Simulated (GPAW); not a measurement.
# Cost against accuracy in the optics of BaS, part 2 of 2

Aim: to see which settings the spectrum of BaS depends on, and what each costs.

GPAW 26.7.0; DFT, revPBE, plane-wave PAW (GPAW data sets), scalar-relativistic, RPA, optical limit.

So far. Step 7 (Scissors of 2 eV): The Im ε (base run) has its highest peak at 6.87 eV.  Step 8 (Bootstrap kernel with scissors of 2 eV): ε∞ goes from 4.32 to 4.24 and the main peak, at 6.86 eV before, now lies at 7.54 eV, at about the same cost with the bands' step included (this step alone took 10 s, against 10 s). Kernel and scissors change together here, so their effects are mixed.

## (9) Coarser mesh, 8×8×8

The spectrum is a sum over the zone, so the mesh is the first thing to converge.

This step: DFT, revPBE, plane-wave PAW (GPAW data sets), scalar-relativistic, bands at fixed density (GPAW 26.7.0).

nscf.py reads:

```python
from ase.dft.bandgap import bandgap
from gpaw import GPAW, FermiDirac

calc = GPAW('gs.gpw').fixed_density(kpts={'size': (8, 8, 8), 'gamma': True}, nbands=24, convergence={'bands': 18},
                                    occupations=FermiDirac(0.001), txt='nscf.txt')
print('gap (eV)', bandgap(calc, output=None)[0])
print('direct gap (eV)', bandgap(calc, direct=True, output=None)[0])
calc.write('full.gpw', mode='all')
```

Launch:

```sh
$ OMP_NUM_THREADS=1 python nscf.py
```

Numbers of over 12 decimals in the logs are rounded to 6 here.

The program printed:

```text
Diagonalizing LCAO Hamiltonian
Converting LCAO to pw mode
convergence criteria:
- Maximum integral of absolute [eigenst]ate change: 4e-08 eV^2 / valence electron
maximum number of iterations: 150

SCF iterations
|iter     |      energy | eigst |  dens |
|iter:   1||             | +2.45 |       |
|iter:   2||             | +1.20 |       |
|iter:   3||             | -0.46 |       |
[...]
|iter:   7||             | -5.47 |       |
|iter:   8||             | -6.59 |       |
|iter:   9||             | -7.64c|       |
SCF steps: 9
  __  _  _
 | _ |_)|_||  |
 |__||  | ||/\| - 26.7.0

Versions:
  Python: 3.12.14
  ASE:    3.29.0
  Numpy:  2.5.5
  Scipy:  1.18.1
  Libxc:  7.0.0

Input parameters:
  mode=PW(ecut=400.0),
  convergence={'bands': 18},
  gpts=array([21, 21, 21]),
  kpts=MonkhorstPack(size=(8, 8, 8), gamma=True),
  maxiter=150,
  nbands=24,
  occupations=Occupations(name='fermi-dirac', width=0.001, fixmagmom=False),
  parallel={},
  xc=XC(name='revPBE')

--- standard output ---
gap (eV) 2.241734
direct gap (eV) 2.369656
```

The job ended after 13 s (1 thread of Arm Neoverse V2, shared host; peak memory 0.15 GiB).

Against step 3 (now k-mesh 8×8×8), the gap on the k-mesh stays at 2.24 eV.

## (10) Dielectric function on the coarser mesh, 8×8×8

This step: DFT, revPBE, plane-wave PAW (GPAW data sets), scalar-relativistic, RPA, optical limit (GPAW 26.7.0).

df.py reads:

```python
from gpaw.response.df import DielectricFunction

df = DielectricFunction('full.gpw', frequencies={'type': 'nonlinear', 'domega0': 0.03, 'omega2': 8},
                        ecut=50,
                        eta=0.1,
                        nbands=18,
                        txt='df.txt')
for direction in ['x']:
    df.get_dielectric_function(xc='RPA', direction=direction, filename=f'df_{direction}.csv')
```

Launch:

```sh
$ OMP_NUM_THREADS=1 python df.py
```

The program printed:

```text
Using integrator: PointIntegrator
NonLinearFrequencyDescriptor(from 0.000 to 41.107 eV, 439 points)
Nonperiodic BCs:  [False False False]
Using integrator: PointIntegrator
NonLinearFrequencyDescriptor(from 0.000 to 41.107 eV, 439 points)
Nonperiodic BCs:  [False False False]

Calculating chi0 body with:
    Ground state adapter containing:
    Number of spins: 1
    Number of kpoints: 512
    Number of irreducible kpoints: 29
    Number of completely occupied states: 8
    Number of partially occupied states: 8

    Linear response parametrization:
    q_c: [0.0, 0.0, 0.0]
[...]
Calculating chi0 optical extensions with:
    Ground state adapter containing:
    Number of spins: 1
    Number of kpoints: 512
    Number of irreducible kpoints: 29
    Number of completely occupied states: 8
    Number of partially occupied states: 8

    Linear response parametrization:
    Number of frequency points: 439
    Planewave cutoff: 50.0
    Number of bands: 18
    Number of planewaves: 59
    Broadening (eta): 0.1
Integrating chi0 head and wings.

Symmetries of q_c:
    Direct symmetries (Uq -> q): 48
    Indirect symmetries (TUq -> q): 0
In total 48 allowed symmetries.

29 groups of equivalent kpoints. 94.3359375% reduction.

Integral kind: spectral function wings
```

Elapsed: 3.8 s, on 1 thread; peak memory 0.28 GiB.

Read-outs, printed or worked out from the files:

| Property | Result |
| --- | --- |
| electronic dielectric constant ε∞, mean over x, y and z (by symmetry where fewer were run) | 4.318 |
| main peak of Im epsilon, first axis | 5.917 eV |

The Im ε has structure finer than the step of the table below, so its rows give means over 0.5 eV, whole bins alone (the curve runs from 0 to 10.7 eV). Peaks (eV: height): base run 6.87: 6.66; dielectric function on the coarser mesh, 8×8×8 5.51: 5.46, 5.92: 7.15, 6.82: 7.11, 7.79: 6.12, 8.64: 3.28.

The runs together. Im ε against photon energy; means over each step:

```csv
photon energy (eV),base run,"dielectric function on the coarser mesh, 8×8×8"
0.5,0.0116,0.0117
1.0,0.0259,0.0262
1.5,0.0487,0.0500
2.0,0.115,0.133
2.5,0.698,0.649
3.0,1.30,1.37
3.5,1.57,1.52
4.0,2.16,2.15
4.5,2.71,2.78
5.0,3.61,3.50
5.5,4.60,4.46
6.0,5.64,6.02
6.5,5.82,5.48
7.0,6.03,6.44
7.5,4.88,4.46
8.0,3.63,3.73
8.5,2.43,2.68
9.0,1.86,1.59
9.5,1.49,1.62
10.0,1.30,1.30
```

ε∞ stays at 4.32 and the main peak, at 6.86 eV before, now lies at 5.92 eV (another peak of like height takes the lead), in 24 % of the base run's time with the bands' step included (this step alone took 3.8 s, against 10 s).

## (11) The ladder

Times include the step that made the bands; memory is that of the last step alone.

Times are for 1 thread of Arm Neoverse V2, shared host. The series side by side:

```csv
no.,run,"electronic dielectric constant ε∞, mean over x, y and z (by symmetry where fewer were run)","main peak of Im epsilon, first axis (eV)",time,memory (GiB)
1,"dielectric function, RPA",4.315,6.864,70 s,0.3
2,"local-field cutoff, 15 eV",4.393,6.850,71 s,0.23
3,ALDA kernel,4.550,6.710,72 s,0.73
4,scissors of 2 eV,3.561,8.867,70 s,0.3
5,bootstrap kernel with scissors of 2 eV,4.235,7.545,70 s,0.3
6,"dielectric function on the coarser mesh, 8×8×8",4.318,5.917,17 s,0.28
```

## (12) Outcome

- electronic dielectric constant ε∞, mean over x, y and z (by symmetry where fewer were run) (RPA): 4.32
- main peak of Im epsilon, first axis: 6.86 eV

ε∞ moves most in “scissors of 2 eV” (-17 %), “ALDA kernel” (+5 %) and “bootstrap kernel with scissors of 2 eV” (-2 %). It changes by under 1 % in “dielectric function on the coarser mesh, 8×8×8”. On the mesh the gap is 2.24 eV and the least direct gap 2.37 eV, so on this mesh the band edges lie at different points. Across the runs of step 11 the electronic dielectric constant ε∞, mean over x, y and z (by symmetry where fewer were run) runs from 3.56 (scissors of 2 eV) to 4.55 (ALDA kernel), while the wall time spans a factor of 4.4. In the base spectrum excitons and phonon-assisted transitions are missing; revPBE gaps are as a rule too small, which pulls the onset down and ε∞ up. Long-range and bootstrap kernels model the attraction of electron and hole only roughly. Spin-orbit coupling is left out although heavy atoms are present. The sum runs over mesh points, so small or evenly spaced maxima can still be ripples of the mesh. The curves end at 11 eV, about where the summed bands run out.

[Machine, clock and banner lines and Python warnings are left out of the logs.]

[Logs are printed without paths, hosts, clocks, repeated set-up lines and the standing remarks that a program may print on its own settings, such as how far it seeks lower states.]

[Hosts, paths, dates, database ids (printed as entryN), source tags and the programs' standing remarks are cut or masked in the printed files.]
